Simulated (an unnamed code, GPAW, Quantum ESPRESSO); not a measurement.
**The valence band of PbTe as photoemission sees it**

Wanted: projected DOS of PbTe, weighted into photoemission and X-ray emission spectra, at several levels of theory.

What experiments report for this system:
- Band energy, valence band offset between L band edge and Sigma band edge (L higher): 200 meV (scanning tunneling spectroscopy; pristine Bridgman single crystal, cleaved (001) surface; 4.5 K; Sigma band edge assigned from a kink in dI/dV at the surface). “Experimental verification of band convergence in Sr and Na codoped PbTe”, 2023, arxiv:2304.02844.

Main program and level: unnamed code, Quantum ESPRESSO 7.5 and GPAW 26.7.0; DFT, PBEsol, plane-wave PAW, default files, scalar-relativistic, in the first sound run; inputs show where later runs differ.

## (1) Set-up

The structure is cubic, space group Fm-3m (No. 225). Conventional cell: a = 6.462 Å, b = 6.462 Å, c = 6.462 Å, α = 90.00°, β = 90.00°, γ = 90.00°. Pb has 6 Te at 3.23 Å nearest. Te has 6 Pb at 3.23 Å nearest. Farther neighbours and most contacts between anions are not listed.

## (2) The base run

First the ground state, then the DOS by atom and shell, which the cross sections turn into spectra. The DOS is taken on a denser mesh than the density.

The input, input.yaml:

```yaml
crystal:
  lattice:
    - [0.0, 3.231, 3.231]
    - [3.231, 0.0, 3.231]
    - [3.231, 3.231, 0.0]
  atoms:
    - { symbol: Pb, position: [0.0, 0.0, 0.0] }
    - { symbol: Te, position: [0.5, 0.5, 0.5] }
kpoints:
  mp_grid: { grid: [8, 8, 8] }
  band_path:
    path:
      - [[0.0, 0.0, 0.0], [0.5, 0.0, 0.5], [0.625, 0.25, 0.625]]
      - [[0.375, 0.375, 0.75], [0.0, 0.0, 0.0], [0.5, 0.5, 0.5], [0.5, 0.25, 0.75], [0.5, 0.0, 0.5]]
    npoints: 15
scf:
  occupations: { method: fermi_dirac, width: 0.02 }
  n_extra_bands: 8
hamiltonian:
  xc: pbesol
  pseudopotentials: { kind: paw }
output:
  forces: true
  stress: true
  dos:
    projected: true
    de: 0.05
    e_range: [-30, 12]
    nscf_kmesh: { grid: [14, 14, 14] }
  fatbands: true
```

On the command line:

```sh
$ dft run input.yaml --threads 2 --pin off --max-ram 6144MiB --backend cpu --events-out ev --progress --plain --runs-dir out
```

Numbers of over 12 decimals in the logs are rounded to 6 here.

Output:

```text
scf.n_extra_bands = 8 over 15 filled bands (N_el = 30.0): the run solves 23 bands
Engine: dft, aarch64-unknown-linux-gnu
Pseudopotentials: kind: paw
Pseudopotential: Pb, paw, valence charge 14, recommended cutoff 420 eV (normal), Pb.paw
Pseudopotential: Te, paw, valence charge 16, recommended cutoff 420 eV (normal), Te.paw
Functional definition: PBEsol
  exchange = pbesol_x
  correlation = pbesol_c
Crystal: 2 atoms, lattice volume = 67.459 Å³
Basis set: ecut = 420 eV, 1363 PW (Γ), exchange–correlation on 64×64×64 points (8 copies of the dense FFT grid, shifted against one another)
Bands: 23, of which v1, the nominal top of the filled ones, is band 15 counted from 1 (14 counted from 0)
Symmetry: 48 space group operations
Space group: Fm-3m (ITA 225), of the structure as read, at distance tolerance 4.1e-5 Å
k-points: 29 of 512
Non-local potential: Pb, projectors of the file, l = 0: 2, l = 1: 2, l = 2: 2, l = 3: 2
Non-local potential: Te, projectors of the file, l = 0: 2, l = 1: 2, l = 2: 2, l = 3: 2
PAW form: soft (Blöchl's): semilocal exchange-correlation on the pseudo side does not see the compensation charge
PAW frozen core: Pb, regenerated for the run's functional, and the local potential with it (the file was generated under x = pbe(κ = 0.804, μ = 0.219515), c = pbe(β = 0.066725))
PAW frozen core: Te, regenerated for the run's functional, and the local potential with it (the file was generated under x = pbe(κ = 0.804, μ = 0.219515), c = pbe(β = 0.066725))
PAW one-centre angular grid: Pb, 590 points (default); XC on 64 Gauss nodes
PAW one-centre angular grid: Te, 590 points (default); XC on 64 Gauss nodes
Initial density: superposition of atomic densities (neutral atoms: chi_scale 0, normalization atom), corrected by the library's trained network
Initial wavefunctions: pseudopotential atomic-orbital guess
Functional: x = pbesol(κ = 0.804, μ = 0.123457), c = pbesol(β = 0.046)
SCF iter   1: F=—  HF=-18657.192573 eV  |F-HF|=—  |Δ(HF+E_count)|=         —  Δρ=2.11e-3  dr2=5.05e-3  ethr=1.77e-3  ⟨swp⟩=7.2  Hψ=3612  notcnv=0  defer=1
preconditioner: auto → none  [insulator: Δε(μ)=0.648 eV  Ē_g=17.469 eV  σ=0.020 eV  W_gap=1.00  n_scr=14 (ndim 8)  ℏωp=20.2 eV  f_vac=0.014  D(μ)=0.00/eV (n_scr^D=0)  ε∞_Penn≈2.3]
SCF iter   2: F=—  HF=-18657.189113 eV  |F-HF|=—  |Δ(HF+E_count)|=   3.46e-3  Δρ=8.86e-4  dr2=5.89e-4  ethr=1.68e-5  ⟨swp⟩=3.3  Hψ=1466  notcnv=0  defer=90
SCF iter   3: F=—  HF=-18657.188989 eV  |F-HF|=—  |Δ(HF+E_count)|=   1.24e-4  Δρ=3.14e-4  dr2=5.51e-5  ethr=1.96e-6  ⟨swp⟩=2.0  Hψ=886  notcnv=0  defer=90
SCF iter   4: F=—  HF=-18657.189007 eV  |F-HF|=—  |Δ(HF+E_count)|=   1.76e-5  Δρ=1.54e-4  dr2=1.39e-5  ethr=1.84e-7  ⟨swp⟩=1.1  Hψ=580  notcnv=0  defer=90
SCF iter   5: F=—  HF=-18657.189011 eV  |F-HF|=—  |Δ(HF+E_count)|=   4.08e-6  Δρ=3.35e-5  dr2=6.60e-7  ethr=4.64e-8  ⟨swp⟩=2.0  Hψ=674  notcnv=0  defer=90
SCF iter   6: F=-18657.189011 eV  HF=-18657.189011 eV  |F-HF|=9.64e-10  |Δ(HF+E_count)|=   1.70e-7  Δρ=3.53e-6  dr2=6.87e-9  ethr=3.33e-10  ⟨swp⟩=9.8  Hψ=3652  notcnv=0
SCF 1 converged in 6 iterations: F = -18657.189011 eV  dr2 = 6.87e-9
  greatest PAW one-centre occupation: 0.998 electrons in one spin orbital (limit 2), on the Te atom at site 1 (counted from 0), in its partial waves of l = 2
NSCF: frozen V_eff on 92 k-points
NSCF: frozen V_eff on 104 k-points
SCF converged after 6 iterations
Free energy (F): -18657.189011 eV
Harris-Foulkes:  -18657.189011 eV  (|F-HF|=9.64e-10)
Internal energy: -18657.189011 eV  (E = F + TS)
E sigma→0 (E₀):  -18657.189011 eV
Fermi energy:    8.867234 eV
--- Per-component energies (eV) ---
  E_band       = -320.180307
  E_kinetic    = 468.600614
  E_local      = -2389.137801  (includes V_loc(G=0)·N_el)
  E_nonlocal   = 44.283161
  E_hartree    = 1253.326663
  E_xc         = -342.745831
  E_vxc        = -237.257088  (∫ρ·V_xc dr)
  E_paw        = -14839.033436  (= ΣΔE_a)
  E_vpaw       = -713.324111  (= ΣTr[D̂ρ^β])
  E_aug_tail   = -0.000149  (compensation charges beyond the density's cutoff)
  E_ewald      = -2852.919164
  E_core_change = 0.436932  (= ΣΔE_core)
  E_smearing   = -0.000000  (= −TS)
  E_closure    = 0.000000  (closes the sum)
  Σ components = -18657.189011   (vs F -18657.189011, Δ=0.00e0)
--- Forces (eV/Å), atoms counted from 1 ---
  atom   1  Pb    -0.00000000     0.00000000     0.00000000
  atom   2  Te     0.00000000    -0.00000000     0.00000000
  max |Σ_I F_I| component: 3.75e-29 eV/Å
--- Stress (GPa, compression-positive) ---
       -0.388432       0.000000       0.000000
       -0.000000      -0.388432      -0.000000
        0.000000       0.000000      -0.388432
  P = ⅓ Tr σ = -0.3884 GPa (-3.884 kbar)
--- Band table (eV; the first three rows and the last of 29) ---
  k-point 0: bands = [... 11 lower, 2.9211, 7.1976, 7.1976, 7.1976, 12.5912, 12.5912, 12.5912, 14.3139, ... 4 higher]
  k-point 1: bands = [... 11 lower, 2.4870, 7.2372, 7.2372, 7.4369, 11.7988, 11.9962, 11.9962, 14.1178, ... 4 higher]
  k-point 2: bands = [... 11 lower, 1.5118, 7.3608, 7.3608, 7.8770, 10.6079, 10.9672, 10.9672, 14.4161, ... 4 higher]
  k-point 28: bands = [... 11 lower, 0.5500, 4.7320, 4.7320, 8.1898, 10.1739, 13.7137, 13.7137, 15.3517, ... 4 higher]
```

Elapsed: 6.9 s, on 2 threads of Arm Neoverse V2, shared host; peak memory 0.41 GiB; 12 s of CPU time.

This step gave:

* free energy: -18657.1890 eV
* Fermi energy: 8.867 eV
* symmetry operations: 48
* pressure: -0.3884 GPa
* gap on the k-mesh: 0.6650 eV
* zero of energy: valence-band maximum
* share of occupied states in no projected shell: 0.0028 of the occupied states in the window
* gap on the path: 0.665 eV
* least direct gap on the path: 0.665 eV
* valence top on path: 0 eV

Electronic bands along the path, in eV, zero at the valence-band maximum; v1 is the highest filled band, c1 the lowest empty one:

```tsv
point	v4	v3	v2	v1	c1	c2	c3	c4
Γ	-5.61	-1.34	-1.34	-1.34	4.06	4.06	4.06	5.78
0.47 of the way	-6.77	-2.08	-2.08	-1.11	2.28	4.09	4.41	4.41
X	-7.29	-4.52	-2.80	-2.80	3.22	5.46	5.46	6.67
0.47 of the way	-7.49	-4.44	-2.69	-2.62	3.50	4.96	5.07	6.49
U	-7.97	-4.14	-2.30	-2.09	3.54	3.77	5.08	5.91
jump to K	-7.97	-4.14	-2.30	-2.09	3.54	3.77	5.08	5.91
0.47 of the way	-7.46	-2.60	-0.76	-0.16	1.26	1.57	4.27	6.19
Γ	-5.61	-1.34	-1.34	-1.34	4.06	4.06	4.06	5.78
0.47 of the way	-6.88	-1.20	-1.20	-0.71	2.22	2.57	2.57	5.79
L	-8.59	-0.88	-0.88	0.00	0.67	1.25	1.25	8.28
0.47 of the way	-8.36	-2.66	-2.43	-0.46	1.26	3.33	3.81	6.86
W	-7.99	-3.80	-3.80	-0.34	1.64	5.18	5.18	6.82
0.47 of the way	-7.70	-4.30	-3.19	-1.74	3.48	3.93	5.81	6.20
X	-7.29	-4.52	-2.80	-2.80	3.22	5.46	5.46	6.67
```

Of the projections kept (Pb s, Pb p, Te s, Te p, not projected), the largest for each band there; the rest of the weight can lie on other orbitals:

```tsv
point	v4	v3	v2	v1	c1	c2	c3	c4
Γ	Pb s 0.65	Te p 0.79	Te p 0.79	Te p 0.79	Pb p 0.78	Pb p 0.78	Pb p 0.78	not projected 1.00
X	Pb s 0.87	Te p 0.52	Te p 0.65	Te p 0.65	not projected 1.00	Pb p 0.65	Pb p 0.65	Pb p 0.53
U	Pb s 0.85	Te p 0.54	Te p 0.69	Te p 0.54	Pb p 0.49	Pb p 0.66	not projected 0.88	Pb p 0.50
K	Pb s 0.85	Te p 0.54	Te p 0.69	Te p 0.54	Pb p 0.49	Pb p 0.66	not projected 0.88	Pb p 0.50
Γ	Pb s 0.65	Te p 0.79	Te p 0.79	Te p 0.79	Pb p 0.78	Pb p 0.78	Pb p 0.78	not projected 1.00
L	Pb s 0.73	Te p 0.98	Te p 0.98	Te p 0.72	Pb p 0.74	Pb p 0.97	Pb p 0.97	not projected 0.98
```

The electronic bands as a text plot (rows in eV, shown from -8.0 to 5.8 only):

```
    5.5 |++        ++++   ++     +++++++++++               +  +++
    4.9 |  ++   +++    +++  ++                          ++++   +
    4.3 |  +++++ +      +     ++++                    ++    + +
    3.8 |++    +++     +++        ++++++++            +      ++
    3.2 | +       +++++   +         +     +          +       + ++
    2.6 |  +   +           ++     ++      +++       ++      +
    2.0 |   + +              ++  ++         +++    ++      +
    1.5 |    +                ++++           +++++++ ++++++
    0.9 |                                      ++++++
    0.3 |
   -0.2 |   **                 ***           **************
   -0.8 | **                 ********     *********        **
   -1.4 |**** *            ***      *********      **
   -2.0 |    ***         ***     ***                **       **
   -2.5 |       **********      *                    **        **
   -3.1 |        *           ***                      **     ***
   -3.7 |         *       ***                           *****
   -4.3 |          *******                                  *****
   -4.8 |
   -5.4 |*                            **
   -6.0 | ***                       **  **
   -6.6 |    **                   **      **
   -7.1 |      ********          *          *                  **
   -7.7 |              ***    ***            **           *****
         Γ           X  U|K            Γ         L        W     X
```

The DOS has structure finer than the step of the table below, so its rows give means over 2 eV, whole bins alone (the curve runs from -18.2 to 7.11 eV). Peaks (eV: height): total -16.6: 63.0; Te 5p -8.1: 0.377, -1.1: 1.44, -0.5: 1.91, 4.0: 0.622; Pb 6s -8.1: 1.83, -0.5: 0.317; Pb 6p -10.6: 0.343, -2.6: 0.620, 1.7: 1.53, 4.0: 1.26; Te 5s -10.3: 2.52.

Table of DOS by E, zero at the valence-band maximum; means over each step; values in states/eV/cell:

```tsv
E (eV)	total	Te 5p	Pb 6s	Pb 6p	Te 5s	Pb 5d
-16	5.00	0.00831	7.7e-5	0.00107	0.00577	4.98
-14	0	0	0	0	0	0
-12	0.263	0.00709	0.0566	0.0342	0.164	3.7e-4
-10	0.737	0.00699	0.0470	0.0993	0.577	0.00548
-8	0.894	0.135	0.662	0.00950	0.0851	8.7e-4
-6	0.106	0.0104	0.0646	0.00117	0.0299	0
-4	0.545	0.306	0.00967	0.220	0.00495	8.3e-4
-2	1.81	1.22	0.0562	0.491	0.0236	0.00447
0	0.654	0.484	0.0747	0.0776	0.00824	0.00197
2	1.28	0.201	0.0142	0.936	0.0773	6.8e-4
4	1.57	0.394	0.0103	0.768	0.0148	5.3e-4
6	1.24	0.167	0.00134	0.262	0.00305	8.7e-5
```

Sums over each group's atoms; a table of it gives point samples, which can step over narrow peaks. Table of DOS of the group by E, zero at the valence-band maximum; values in states/eV:

```tsv
E (eV)	Te2: Te 5p	Pb1: Pb 6s	Pb1: Pb 6p	Te2: Te 5s	Pb1: Pb 5d
-13	0	0	0	0	0
-12	0.00143	0.0380	0.00569	0.0747	0
-11	0.0240	0.139	0.146	0.623	0.00286
-10	2.4e-5	3.3e-4	0.00378	0.0358	5.0e-4
-9	0	0	0	0	0
-8	0.295	1.49	0.0197	0.116	0.00163
-7	0.0470	0.233	0.00459	0.0930	3.9e-4
-6	0.00428	0.0483	5.8e-4	0.0252	0
-5	0	0	0	0	0
-4	0.302	0.00834	0.243	0.00311	6.2e-4
-3	0.807	0.0263	0.494	0.0158	0.00245
-2	1.22	0.0539	0.518	0.0258	0.00437
-1	1.35	0.105	0.255	0.0205	0.00649
0	0.0228	0.00622	0.00193	3.1e-4	6.4e-5
1	0.0204	0.00200	0.170	0.0379	9.5e-5
2	0.232	0.0178	1.12	0.0782	8.5e-4
3	0.320	0.0167	0.787	0.0330	8.3e-4
4	0.549	0.0105	1.09	0.0129	6.5e-4
5	0.358	0.00468	0.591	0.00747	2.1e-4
6	0.166	7.5e-4	0.241	0.00252	6.9e-5
7	0.0137	3.2e-4	0.0250	0.00113	3.3e-5
```

Simulated valence spectra by photon energy, shown to 13 eV, since a deeper line would dwarf them at some energies; the 100 % can be that line's tail at the edge; this run's widths, added to any smearing of the DOS itself: Gaussian 0.35 eV, Lorentzian 0.1 eV plus 0.05 an eV of depth. The intensity by binding energy, zero at the valence-band maximum; values in % of the maximum within 13 eV:

```tsv
binding energy (eV)	21.2 eV	40.8 eV	250 eV	1486.7 eV	8047.8 eV
-1.0	1.51	5.28	1.83	3.28	2.10
-0.5	2.68	6.25	2.91	4.58	3.04
0.0	11.8	11.9	11.5	14.4	10.3
0.5	86.3	56.6	80.2	92.3	67.6
1.0	93.2	62.9	82.2	95.3	67.8
1.5	99.3	67.6	83.9	97.8	70.4
2.0	95.4	66.2	78.1	91.9	67.6
2.5	91.0	64.1	72.5	86.0	64.2
3.0	70.0	51.8	54.9	66.1	50.1
3.5	46.6	37.8	36.4	44.8	34.4
4.0	28.6	26.8	22.5	28.8	22.1
4.5	10.2	15.7	9.23	13.2	9.92
5.0	3.22	12.1	4.68	7.99	5.89
5.5	2.32	12.4	5.24	8.66	6.96
6.0	2.94	14.0	9.24	12.9	12.1
6.5	4.79	16.4	15.9	20.1	20.6
7.0	8.77	20.4	27.5	32.7	36.1
7.5	16.7	26.5	47.2	54.9	64.1
8.0	24.1	31.9	58.5	69.2	82.0
8.5	13.2	28.2	32.1	40.8	44.7
9.0	4.08	26.6	15.5	22.4	20.3
9.5	2.76	30.7	19.0	25.6	22.2
10.0	4.91	42.8	49.9	54.0	51.4
10.5	10.0	60.2	99.6	99.6	99.6
11.0	7.51	58.5	71.4	76.8	74.5
11.5	-	59.4	42.8	54.0	48.0
12.0	-	66.1	23.3	40.0	29.8
12.5	-	79.8	14.1	36.4	22.0
```

Maxima picked by a test of local sharpness, so broad peaks and shoulders can be missing; peaks within 0.45 eV of a curve's cut are left out. Valence peaks, by row:

```tsv
photon energy (eV)	binding energy (eV)	height (% of the maximum within 13 eV)	main shell	its share (%)
21.2	10.57	10.22	Pb 6p	66.71
21.2	8.017	24.19	Pb 6s	48.45
21.2	1.367	100	Te 5p	81.93
21.2	0.6174	91.1	Te 5p	87.43
40.8	16.62	5687	Pb 5d	99.99
40.8	10.62	60.77	Pb 5d	72.25
40.8	8.067	32.02	Pb 5d	60.72
40.8	1.367	67.79	Te 5p	63.14
40.8	0.6174	59.96	Te 5p	69.41
250	16.62	473.1	Pb 5d	99.59
250	10.52	100	Te 5s	88.76
250	7.967	58.89	Pb 6s	61.15
250	1.267	85.74	Te 5p	84.52
250	0.6174	83.85	Te 5p	83.24
1487	16.62	2154	Pb 5d	99.92
1487	10.52	100	Te 5s	73.85
1487	7.967	69.49	Pb 6s	59.92
1487	1.267	99.62	Te 5p	80.21
1487	0.6174	96.65	Te 5p	79.63
8048	16.62	1041	Pb 5d	99.84
8048	10.52	100	Te 5s	79.36
8048	7.967	82.37	Pb 6s	74.96
8048	1.317	71.07	Te 5p	68.12
8048	0.6174	70.54	Te 5p	66.34
```

Sums over each group's atoms; left-over states aren't shared out by site. Site centres, by row:

```tsv
group	element	shell	occupied states	centre of occupied part (eV)	centre up to the window's top (eV)
Pb1	Pb	6s	1.942	-7.177	-6.913
Pb1	Pb	6p	1.851	-3.677	1.03
Pb1	Pb	5d	9.997	-16.61	-16.6
Te2	Te	5s	1.794	-9.976	-8.784
Te2	Te	5p	4.36	-2.378	-0.7503
```

Window up to 7.1 eV. Shell moments, by row:

```tsv
element	shell	occupied states an atom	centre of occupied part (eV)	rms width of occupied part (eV)	centre up to the window's top (eV)	rms width up to the window's top (eV)
Pb	6s	1.942	-7.177	2.702	-6.913	3.123
Pb	6p	1.851	-3.677	3.138	1.03	3.85
Pb	5d	9.997	-16.61	0.6199	-16.6	0.6971
Te	5s	1.794	-9.976	2.087	-8.784	4.14
Te	5p	4.36	-2.378	2.112	-0.7503	3.359
```

Table of broadened DOS, unweighted empty DOS by E, zero at the valence-band maximum; read off at these points:

E (eV), broadened DOS, unweighted empty DOS (states/eV/cell) and a bar:
```
    -0.94       0.00 
    -0.54       0.00 
    -0.24       0.00 
    -0.04       0.00 
     0.16       0.00 
     0.46       0.01 
     0.86       0.15 ##
     1.16       0.63 ##########
     1.56       1.56 #########################
     1.76       1.68 ##########################
     1.86       1.63 ##########################
     2.26       1.33 #####################
     2.56       1.23 ###################
     2.96       1.26 ####################
     3.26       1.43 #######################
     3.66       1.72 ###########################
     3.96       1.91 ##############################
     4.36       1.53 ########################
     4.66       1.34 #####################
     5.06       1.51 ########################
     5.26       1.55 ########################
     5.36       1.53 ########################
     5.76       1.27 ####################
     6.06       1.20 ###################
     6.46       1.12 ##################
```

The spectra weight each projected shell by its atomic cross section (Dirac–Hartree–Slater) and angular factor, for unpolarised light with the analyser at 60° from the beam. Broadening, on top of any smearing of the DOS itself: a Gaussian of 0.35 eV and a Lorentzian of 0.1 eV plus 0.05 times the binding energy (full widths), Fermi edge at 20 K. Curves are cut 10 eV under the photon energy, above any shell that the free atom's threshold puts out of reach, or at the lower edge of the window: 11.2 eV at 21.2 eV, 18.2 eV at 40.8 eV, 18.2 eV at 250 eV, 18.2 eV at 1486.7 eV and 18.2 eV at 8047.8 eV. Dipole terms alone, which is rough above 3 keV; no background, satellites or final-state effects.

How the area divides among the shells (%):

```tsv
shell	21.2 eV	40.8 eV	250 eV	1486.7 eV	8047.8 eV
Pb 6s	6.5	0.1	6.2	2.3	6.3
Pb 6p	21.4	0.7	2.6	1.2	2.9
Pb 5d	0.0	97.4	58.6	86.1	76.1
Te 5s	0.6	0.2	13.9	3.7	7.3
Te 5p	71.6	1.5	18.7	6.6	7.4
```

Cross sections used, in Mb an electron:

```tsv
shell	21.2 eV	40.8 eV	250 eV	1486.7 eV	8047.8 eV
Pb 6s	0.31	0.029	0.0059	4.9e-4	2.6e-5
Pb 6p	0.99	0.16	0.0028	2.8e-4	1.3e-5
Pb 5d	-	4.5	0.012	0.0037	6.5e-5
Te 5s	0.034	0.053	0.014	8.4e-4	3.3e-5
Te 5p	1.4	0.15	0.0081	6.2e-4	1.4e-5
```

At this level the gap is 0.67 eV on the path.

(Part 1 of 6 ends here.)

[Logs are printed without paths, hosts, clocks, repeated set-up lines and the standing remarks that a program may print on its own settings, such as how far it seeks lower states.]

[Hosts, paths, dates, database ids (printed as entryN), source tags and the programs' standing remarks are cut or masked in the printed files.]

[Maps of the electrostatic potential energy from the unnamed code leave out the sawtooth potential of an applied field or a dipole correction, so their vacuum need not be flat; work functions include it.]

[Peak lists hold at most the 14 tallest peaks of each spectrum; further lines can be left out.]
